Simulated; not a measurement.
**C (Fd-3m): Pt_C, q = +1**

Aim: the structure, spin and electronic states of Pt_C in C (Fd-3m) with charge +1. The model is a cell of 128 host atoms with 1 C taken out and 1 Pt put in.

Method: plane-wave PAW DFT, PBEsol; relaxation and single points of a defect supercell at fixed charge in a uniform background.

## Step 1: Starting point

The cell holds 128 atoms: 127 C and 1 Pt. Cell: a = 10.052 Å, b = 10.052 Å, c = 10.052 Å, α = 60.0°, β = 60.0°, γ = 60.0°. It derives from C (space group Fd-3m). Nearest the centre at fractional (0.500, 0.500, 0.500): Pt85 at 0.00 Å, C86 at 1.54 Å, C54 at 1.54 Å, C78 at 1.54 Å, C84 at 1.54 Å, C53 at 2.51 Å, C55 at 2.51 Å, C83 at 2.51 Å. The cell carries charge +1.

Screening for the image-charge correction: ε∞ = 5.87, ε0 = 5.87, from a response run on this crystal (DFPT, PBEsol) at that run's own cell.

The cell's shortest repeat is 10.1 Å.

Spin is on, and the cell's moment is fixed at 1 μB.

## Step 2: Relaxing the atoms, PBEsol

Each atom starts 0.05 Å or so off its site in a random direction: a symmetric start keeps its symmetry, and would miss off-centre moves and Jahn–Teller distortions. Forces are taken at one point at (¼, ¼, ¼). The cell holds 1 electron fewer than the neutral one, with a uniform background that keeps it neutral on the whole. The electron count is odd, so at least one spin is unpaired; this run locks the moment at 1 μB.

Contents of qp1_M1.relax/input.yaml:

```yaml
crystal:
  lattice:
    - [0.0, 1.77688093, 1.77688093]
    - [1.77688093, 0.0, 1.77688093]
    - [1.77688093, 1.77688093, 0.0]
  atoms:
    - { symbol: C, position: [0.0, 0.0, 0.0] }
    - { symbol: C, position: [0.25, 0.25, 0.25] }
  supercell: [4, 4, 4]
  defects: [{ substitution: { at: 84, symbol: Pt } }]
total_charge: 1
basis:
  ecutwfc: 420
  xc_grid: 2
hamiltonian:
  xc: pbesol
  pseudopotentials: { kind: paw, paw: { folder: soft_1 }, xc_functional: pbe }
kpoints:
  mp_grid: { grid: [1, 1, 1], shift: [0.25, 0.25, 0.25] }
magnetization:
  spin_polarized: true
  initial_magnetization: 1
  spin_locking: { lock_magnetization: hard }
scf:
  occupations: { method: fixed }
  max_iter: 80
output:
  forces: true
  charged_corrections: { epsilon: 5.87, static_epsilon: 5.87 }
relax:
  f_tol: 0.02
  max_steps: 80
  random_displacement: { amplitude: 0.05, seed: 2573 }
checkpoint:
  write: "../qp1_M1.relax.run"
  compress: false
  write_wavefunctions: true
  write_every: 100000
```

Command:

```bash
> dft run input.yaml --threads 4 --pin off --max-ram 7536MiB --backend cpu --events-out ev --progress --plain --runs-dir out
```

Numbers of over 12 decimals in the logs are rounded to 6 here.

Output:

```text
[... repeated set-up lines and file paths are left out, and long positions are rounded to six places ...]
Engine: dft, aarch64-unknown-linux-gnu
Pseudopotentials: kind: paw
Pseudopotential: C, paw, valence charge 4, recommended cutoff 420 eV (normal), soft_1/C.paw
Pseudopotential: Pt, paw, valence charge 18, recommended cutoff 420 eV (normal), soft_1/Pt.paw
Functional definition: PBEsol
  exchange = pbesol_x
  correlation = pbesol_c
Crystal: 128 atoms, lattice volume = 718.100 Å³
Basis set: ecut = 420 eV, 14163 PW (Γ), exchange–correlation on 144×144×144 points (8 copies of the dense FFT grid, shifted against one another)
Bands: 391, of which v1, the nominal top of the filled ones, is band 263 counted from 1 (262 counted from 0)
Symmetry: 1 space group operations
k-points: 1
Non-local potential: C, projectors of the file, l = 0: 2, l = 1: 2, l = 2: 1
Non-local potential: Pt, projectors of the file, l = 0: 3, l = 1: 2, l = 2: 2, l = 3: 1
PAW form: soft (Blöchl's): semilocal exchange-correlation on the pseudo side does not see the compensation charge
PAW frozen core: C, regenerated for the run's functional, and the local potential with it (the file was generated under x = pbe(κ = 0.804, μ = 0.219515), c = pbe(β = 0.066725))
PAW frozen core: Pt, regenerated for the run's functional, and the local potential with it (the file was generated under x = pbe(κ = 0.804, μ = 0.219515), c = pbe(β = 0.066725))
PAW one-centre angular grid: C, 110 points (default); XC on 64 Gauss nodes
PAW one-centre angular grid: Pt, 590 points (default); XC on 64 Gauss nodes
Initial density: superposition of atomic densities (chi_scale 0.1, normalization cell)
Starting moments: Σ|m| = 1 μB on 128 of 128 sites
Initial wavefunctions: pseudopotential atomic-orbital guess
Functional: x = pbesol(κ = 0.804, μ = 0.123457), c = pbesol(β = 0.046)
SCF iter   1: F=—  HF=-43734.965181 eV  |F-HF|=—  |Δ(HF+E_count)|=         —  Δρ=7.35e-2 (↑7.28e-2 ↓7.35e-2)  dr2=1.16e2  dr2_m=3.88e-2  M=1.000 μB ∫|m|=1.000 μB  β_m=0.30  ethr=3.10e-3  ⟨swp⟩=4.0  Hψ=2634  notcnv=0  defer=248
preconditioner: auto → Resta (q_TF=auto, 2.590 Å⁻¹)  ε∞=4.4  [insulator: Δε(μ)=0.063 eV  Ē_g=17.173 eV  n_scr=180 (ndim 8)  ℏωp=31.5 eV  f_vac=0.000  ε∞_Penn≈4.4]
spin=Collinear: Resta preconditioning applied to the charge; magnetization (m = ρ↑ − ρ↓) channel mixes plain (no charge-response kernel on spin).
SCF iter   2: F=—  HF=-43713.516030 eV  |F-HF|=—  |Δ(HF+E_count)|=    2.14e1  Δρ=5.22e-2 (↑5.19e-2 ↓5.22e-2)  dr2=5.64e1  dr2_m=3.80e-2  M=1.000 μB ∫|m|=1.004 μB  β_m=0.64  ethr=3.10e-3  ⟨swp⟩=3.0  Hψ=1193  notcnv=0  defer=252
SCF iter   3: F=—  HF=-43692.143640 eV  |F-HF|=—  |Δ(HF+E_count)|=    2.14e1  Δρ=7.60e-3 (↑7.60e-3 ↓6.65e-3)  dr2=1.40e0  dr2_m=1.54e-2  M=1.000 μB ∫|m|=1.043 μB  β_m=0.63  ethr=3.10e-3  ⟨swp⟩=3.0  Hψ=1199  notcnv=0  defer=252
SCF iter   4: F=—  HF=-43691.937837 eV  |F-HF|=—  |Δ(HF+E_count)|=   2.06e-1  Δρ=2.44e-3 (↑2.44e-3 ↓2.36e-3)  dr2=6.84e-2  dr2_m=8.30e-4  M=1.000 μB ∫|m|=1.052 μB  β_m=0.81  ethr=2.66e-4  ⟨swp⟩=3.0  Hψ=1331  notcnv=0  defer=252
SCF iter   5: F=—  HF=-43691.999302 eV  |F-HF|=—  |Δ(HF+E_count)|=   6.15e-2  Δρ=1.06e-3 (↑1.06e-3 ↓5.84e-4)  dr2=1.69e-2  dr2_m=9.97e-4  M=1.000 μB ∫|m|=1.051 μB  β_m=0.73  ethr=1.30e-5  ⟨swp⟩=3.0  Hψ=1047  notcnv=0  defer=253
SCF iter   6: F=—  HF=-43691.999331 eV  |F-HF|=—  |Δ(HF+E_count)|=   2.98e-5  Δρ=2.09e-4 (↑2.09e-4 ↓1.13e-4)  dr2=5.33e-4  dr2_m=4.11e-5  M=1.000 μB ∫|m|=1.052 μB  β_m=0.75  ethr=3.23e-6  ⟨swp⟩=2.5  Hψ=1045  notcnv=0  defer=253
SCF iter   7: F=—  HF=-43691.998740 eV  |F-HF|=—  |Δ(HF+E_count)|=   5.92e-4  Δρ=4.98e-5 (↑4.98e-5 ↓3.87e-5)  dr2=2.78e-5  dr2_m=1.55e-6  M=1.000 μB ∫|m|=1.052 μB  β_m=0.81  ethr=1.01e-7  ⟨swp⟩=2.0  Hψ=1227  notcnv=0  defer=252
SCF iter   8: F=—  HF=-43691.998762 eV  |F-HF|=—  |Δ(HF+E_count)|=   2.18e-5  Δρ=2.03e-5 (↑2.03e-5 ↓1.07e-5)  dr2=5.58e-6  dr2_m=3.86e-7  M=1.000 μB ∫|m|=1.052 μB  β_m=0.74  ethr=1.90e-9  ⟨swp⟩=4.0  Hψ=2049  notcnv=0
SCF iter   9: F=-43691.998762 eV  HF=-43691.998762 eV  |F-HF|=6.39e-8  |Δ(HF+E_count)|=   1.34e-7  Δρ=4.02e-6 (↑4.02e-6 ↓2.46e-6)  dr2=1.97e-7  dr2_m=1.50e-8  M=1.000 μB ∫|m|=1.052 μB  ethr=1.06e-9  ⟨swp⟩=3.5  Hψ=1774  notcnv=0
SCF 1 converged in 9 iterations: F = -43691.998762 eV  dr2 = 1.97e-7
  greatest PAW one-centre occupation: 1.012 electrons in one spin orbital (limit 2), on the Pt atom at site 84 (counted from 0), in its partial waves of l = 1
relax step   1: F+E_penalty+E_count = -43691.99876171 eV  Δ(F+E_penalty+E_count) = +0.000e0 eV  max|allowed force component| = 1.749e1 eV/Å  Δτ_max = 0.0000 Å  (9 SCF iters, dr2 threshold 1.00e-5 eV, accepted)
[... the SCF cycles and remarks between the steps are left out from here to the last step ...]
relax step   2: F+E_penalty+E_count = -43708.80153181 eV  Δ(F+E_penalty+E_count) = -1.680e1 eV  max|allowed force component| = 5.071e0 eV/Å  Δτ_max = 0.1965 Å  (7 SCF iters, dr2 threshold 1.00e-4 eV, accepted)
relax step   3: F+E_penalty+E_count = -43711.99671290 eV  Δ(F+E_penalty+E_count) = -3.195e0 eV  max|allowed force component| = 1.100e0 eV/Å  Δτ_max = 0.1278 Å  (7 SCF iters, dr2 threshold 1.00e-4 eV, accepted)
relax step   4: F+E_penalty+E_count = -43712.04240703 eV  Δ(F+E_penalty+E_count) = -4.569e-2 eV  max|allowed force component| = 8.626e-1 eV/Å  Δτ_max = 0.0648 Å  (7 SCF iters, dr2 threshold 7.56e-5 eV, accepted)
relax step   5: F+E_penalty+E_count = -43712.16451512 eV  Δ(F+E_penalty+E_count) = -1.221e-1 eV  max|allowed force component| = 5.254e-1 eV/Å  Δτ_max = 0.0239 Å  (5 SCF iters, dr2 threshold 4.65e-5 eV, accepted)
relax step   6: F+E_penalty+E_count = -43711.90747009 eV  Δ(F+E_penalty+E_count) = +2.570e-1 eV  max|allowed force component| = 1.514e0 eV/Å  Δτ_max = 0.1678 Å  (7 SCF iters, dr2 threshold 1.00e-4 eV, rejected (line search))
relax step   7: F+E_penalty+E_count = -43712.21536423 eV  Δ(F+E_penalty+E_count) = -5.085e-2 eV  max|allowed force component| = 2.078e-1 eV/Å  Δτ_max = 0.0491 Å  (9 SCF iters, accepted)
relax step   8: F+E_penalty+E_count = -43712.22099037 eV  Δ(F+E_penalty+E_count) = -5.626e-3 eV  max|allowed force component| = 1.241e-1 eV/Å  Δτ_max = 0.0199 Å  (6 SCF iters, dr2 threshold 6.75e-6 eV, accepted)
relax step   9: F+E_penalty+E_count = -43712.22286125 eV  Δ(F+E_penalty+E_count) = -1.871e-3 eV  max|allowed force component| = 5.124e-2 eV/Å  Δτ_max = 0.0090 Å  (5 SCF iters, dr2 threshold 2.41e-6 eV, accepted)
relax step  10: F+E_penalty+E_count = -43712.22331089 eV  Δ(F+E_penalty+E_count) = -4.496e-4 eV  max|allowed force component| = 1.578e-2 eV/Å  Δτ_max = 0.0046 Å  (6 SCF iters, dr2 threshold 4.48e-7 eV, accepted)
iter 1 solved again at ethr=1.00e-12 eV; its pass at ethr=3.10e-3 eV (dr2=5.26e-9 eV) is discarded
SCF iter   1: F=—  HF=-43712.223311 eV  |F-HF|=—  |Δ(HF+E_count)|=         —  Δρ=4.84e-7 (↑4.43e-7 ↓4.84e-7)  dr2=5.23e-9  dr2_m=2.88e-10  M=1.000 μB ∫|m|=1.090 μB  β_m=0.30  ethr=1.00e-12  ⟨swp⟩=2.5  Hψ=2276  notcnv=0  defer=240
SCF iter   2: F=-43712.223311 eV  HF=-43712.223311 eV  |F-HF|=2.69e-10  |Δ(HF+E_count)|=  6.11e-10  Δρ=2.94e-7 (↑2.72e-7 ↓2.94e-7)  dr2=1.17e-9  dr2_m=1.75e-10  M=1.000 μB ∫|m|=1.090 μB  ethr=1.00e-12  ⟨swp⟩=2.0  Hψ=1307  notcnv=0
SCF 11 converged in 2 iterations: F = -43712.223311 eV  dr2 = 1.17e-9
relax step  11: F+E_penalty+E_count = -43712.22331090 eV  Δ(F+E_penalty+E_count) = -2.605e-9 eV  max|allowed force component| = 1.578e-2 eV/Å  Δτ_max = 0.0000 Å  (2 SCF iters, accepted)
NSCF: frozen V_eff on 1 k-points
the band table was solved once a step of the walk had ended and its energy, with any forces and stress, was formed, with the checks that follow a solve (3572 applications of the Hamiltonian). They found nothing against the state; [...]
SCF converged after 2 iterations
Magnetization: 1.0000 μB (263.0000 up, 262.0000 down)
Absolute magnetization: 1.0930 μB (∫|ρ↑−ρ↓|, with the PAW one-centre terms)
Spin contamination: 0.0013 ħ² per cell (⟨S²⟩ above its minimum at these occupations)
Per-site moments (μB) at R_I (Å): [(-3.417010218464496e-5, 0.634032), (0.000172061, 0.633913), (6.184212486743743e-5, 0.633615), [... 125 left out ...]
Free energy (F): -43712.223311 eV
Harris-Foulkes:  -43712.223311 eV  (|F-HF|=2.69e-10)
Internal energy: -43712.223311 eV  (E = F + TS)
E sigma→0 (E₀):  -43712.223311 eV
Fermi energy:    15.845305 (↑ 15.845305, ↓ 13.633253) eV
--- Per-component energies (eV) ---
  E_band       = 2136.349073
  E_kinetic    = 12069.039830
  E_local      = -9343.874013  (includes V_loc(G=0)·N_el)
  E_nonlocal   = 3132.177198
  E_hartree    = 2672.414801
  E_xc         = -6262.013420
  E_vxc        = -7743.042853  (∫ρ·V_xc dr)
  E_paw        = -21555.114690  (= ΣΔE_a)
  E_vpaw       = -1322.785501  (= ΣTr[D̂ρ^β])
  E_aug_tail   = 0.003666  (compensation charges beyond the density's cutoff)
  E_ewald      = -24427.823476
  E_core_change = 2.966793  (= ΣΔE_core)
  E_smearing   = -0.000000  (= −TS)
  E_closure    = 0.000000  (closes the sum)
  E_deformation_potential = 22.245809  (in the stress; not in F)
  Σ components = -43712.223311   (vs F -43712.223311, Δ=0.00e0)
--- Forces (eV/Å), atoms counted from 1 ---
  atom   1  C     -0.00064382    -0.00012174     0.00044848
  atom   2  C     -0.00083490    -0.00058716     0.00065967
  [... 50 atoms left out ...]
  atom  53  C      0.00504862     0.00714444     0.00559379
  atom  54  C     -0.01577625    -0.00252651    -0.00268740
  atom  55  C     -0.00980771     0.00753367     0.01281950
  [... 5 atoms left out ...]
  atom  61  C     -0.01069080     0.01408736     0.00821845
  [... 16 atoms left out ...]
  atom  78  C      0.00930520    -0.00049146    -0.00398015
  atom  79  C      0.00379780    -0.00447943     0.00664890
  [... 4 atoms left out ...]
  atom  84  C      0.00960986    -0.00514541     0.00144004
  atom  85  Pt     0.00838884    -0.00864898    -0.01388666
  atom  86  C     -0.01205543     0.00410510     0.00682781
  atom  87  C     -0.00311314    -0.00427215     0.00331202
  [... 41 atoms left out ...]
  max |Σ_I F_I| component: 4.33e-6 eV/Å
--- Charged-cell corrections in eV (Makov–Payne, q = +1.000 e, ε = 5.870) ---
  F (periodic)     = -43712.223311  (uncorrected; the corrections below are reported, never added to it)
  E_corr1          = +0.395605  (monopole, q²α_M/2εL)
  F Makov-Payne    = -43711.827706  (F + E_corr1; no measured alignment; for a localised charge, not one spread in a band: unchecked)
  no potential alignment in this run, which stands beside a crystal: run the host's input off dft write-host-input, and read the two finished runs by dft place-levels (neither reads a slab, a wire or a sheet, whose cell leaves a vacuum)
--- Band table (eV) ---
  k-point 0 ↑: bands = ["-85.6524", "-40.0573", "-40.0566", "-39.9502", [... 383 left out ...] "24.8146", "24.8813", "24.8842", "24.8844"]
  k-point 0 ↓: bands = ["-85.5506", "-39.9796", "-39.9772", "-39.7615", [... 383 left out ...] "24.8199", "24.8915", "24.8916", "24.9309"]
--- Relaxed structure (11 steps of the walk, 10 accepted, 0 SCFs on fresh bases) ---
  F+E_penalty+E_count = -43712.22331090 eV   max|allowed force component| = 1.578e-2 eV/Å
  atoms:
    - { symbol: C, position: [-6.394964190113231e-5, -7.441671844409943e-5, 0.000123] }
    - { symbol: C, position: [0.062453, 0.062433, 0.062631] }
    [... 50 atoms left out ...]
    - { symbol: C, position: [0.243740, 0.500333, 0.500519] }
    - { symbol: C, position: [0.278137, 0.572385, 0.572571] }
    - { symbol: C, position: [0.244955, 0.500147, 0.754090] }
    [... 5 atoms left out ...]
    - { symbol: C, position: [0.244945, 0.753905, 0.500340] }
    [... 16 atoms left out ...]
    - { symbol: C, position: [0.572409, 0.277986, 0.572476] }
    - { symbol: C, position: [0.500151, 0.244967, 0.754021] }
    [... 4 atoms left out ...]
    - { symbol: C, position: [0.572409, 0.572280, 0.278162] }
    - { symbol: Pt, position: [0.503786, 0.503561, 0.503719] }
    - { symbol: C, position: [0.578927, 0.579120, 0.579336] }
    - { symbol: C, position: [0.501288, 0.501331, 0.756689] }
    [... 41 atoms left out ...]
```

Elapsed: 6.9 min, on 4 threads of Arm Neoverse V1, shared host; peak memory 3.4 GiB; 27 min of CPU time.

Step by step:

```csv
step,energy less that of the first step (eV),largest force component (eV/Å)
1,0.0000,17.4866
2,-16.8028,5.0712
3,-19.9980,1.0998
4,-20.0436,0.8626
5,-20.1658,0.5254
6,-19.9087,1.5143
7,-20.2166,0.2078
8,-20.2222,0.1241
9,-20.2241,0.0512
10,-20.2245,0.0158
11,-20.2245,0.0158
```

Relaxation step 6 was tried and not accepted.

The atoms that moved most (Å, from the sites as typed, ahead of the random displacement, the mean shift of all atoms taken out):

```csv
atom,dx,dy,dz,length
C86,0.236,0.234,0.234,0.407
C84,-0.177,-0.176,0.139,0.285
C78,-0.176,0.139,-0.176,0.285
C54,0.140,-0.175,-0.175,0.284
Pt85,0.050,0.051,0.051,0.088
C87,0.055,0.055,0.018,0.079
C93,0.055,0.018,0.055,0.079
C117,0.018,0.054,0.054,0.079
```

The largest force component ends at 0.0158 eV/Å, within the tolerance of 0.02 eV/Å. The energy fell by 20.22 eV, counted from the randomly displaced start.

Neighbours of Pt85 at the end:

```
atom  distance (Å)
 C84         1.855
 C78         1.855
 C54         1.855
 C86         1.857
C117         2.517
 C93         2.519
 C87         2.519
C115         2.559
C109         2.559
 C91         2.559
 C79         2.559
 C61         2.561
 C55         2.561
```

(Part 1 of 2 ends here.)

[Logs are printed without paths, hosts, clocks, repeated set-up lines and the standing remarks that a program may print on its own settings, such as how far it seeks lower states.]

[Hosts, paths, dates, database ids (printed as entryN), source tags and the programs' standing remarks are cut or masked in the printed files.]

[A defect's name tells the site on which it was built; relaxed atoms can leave that site.]

[For some hosts the program warned that the k-mesh of the response run may be too coarse for force constants and the static dielectric constant; such warnings are not shown here.]
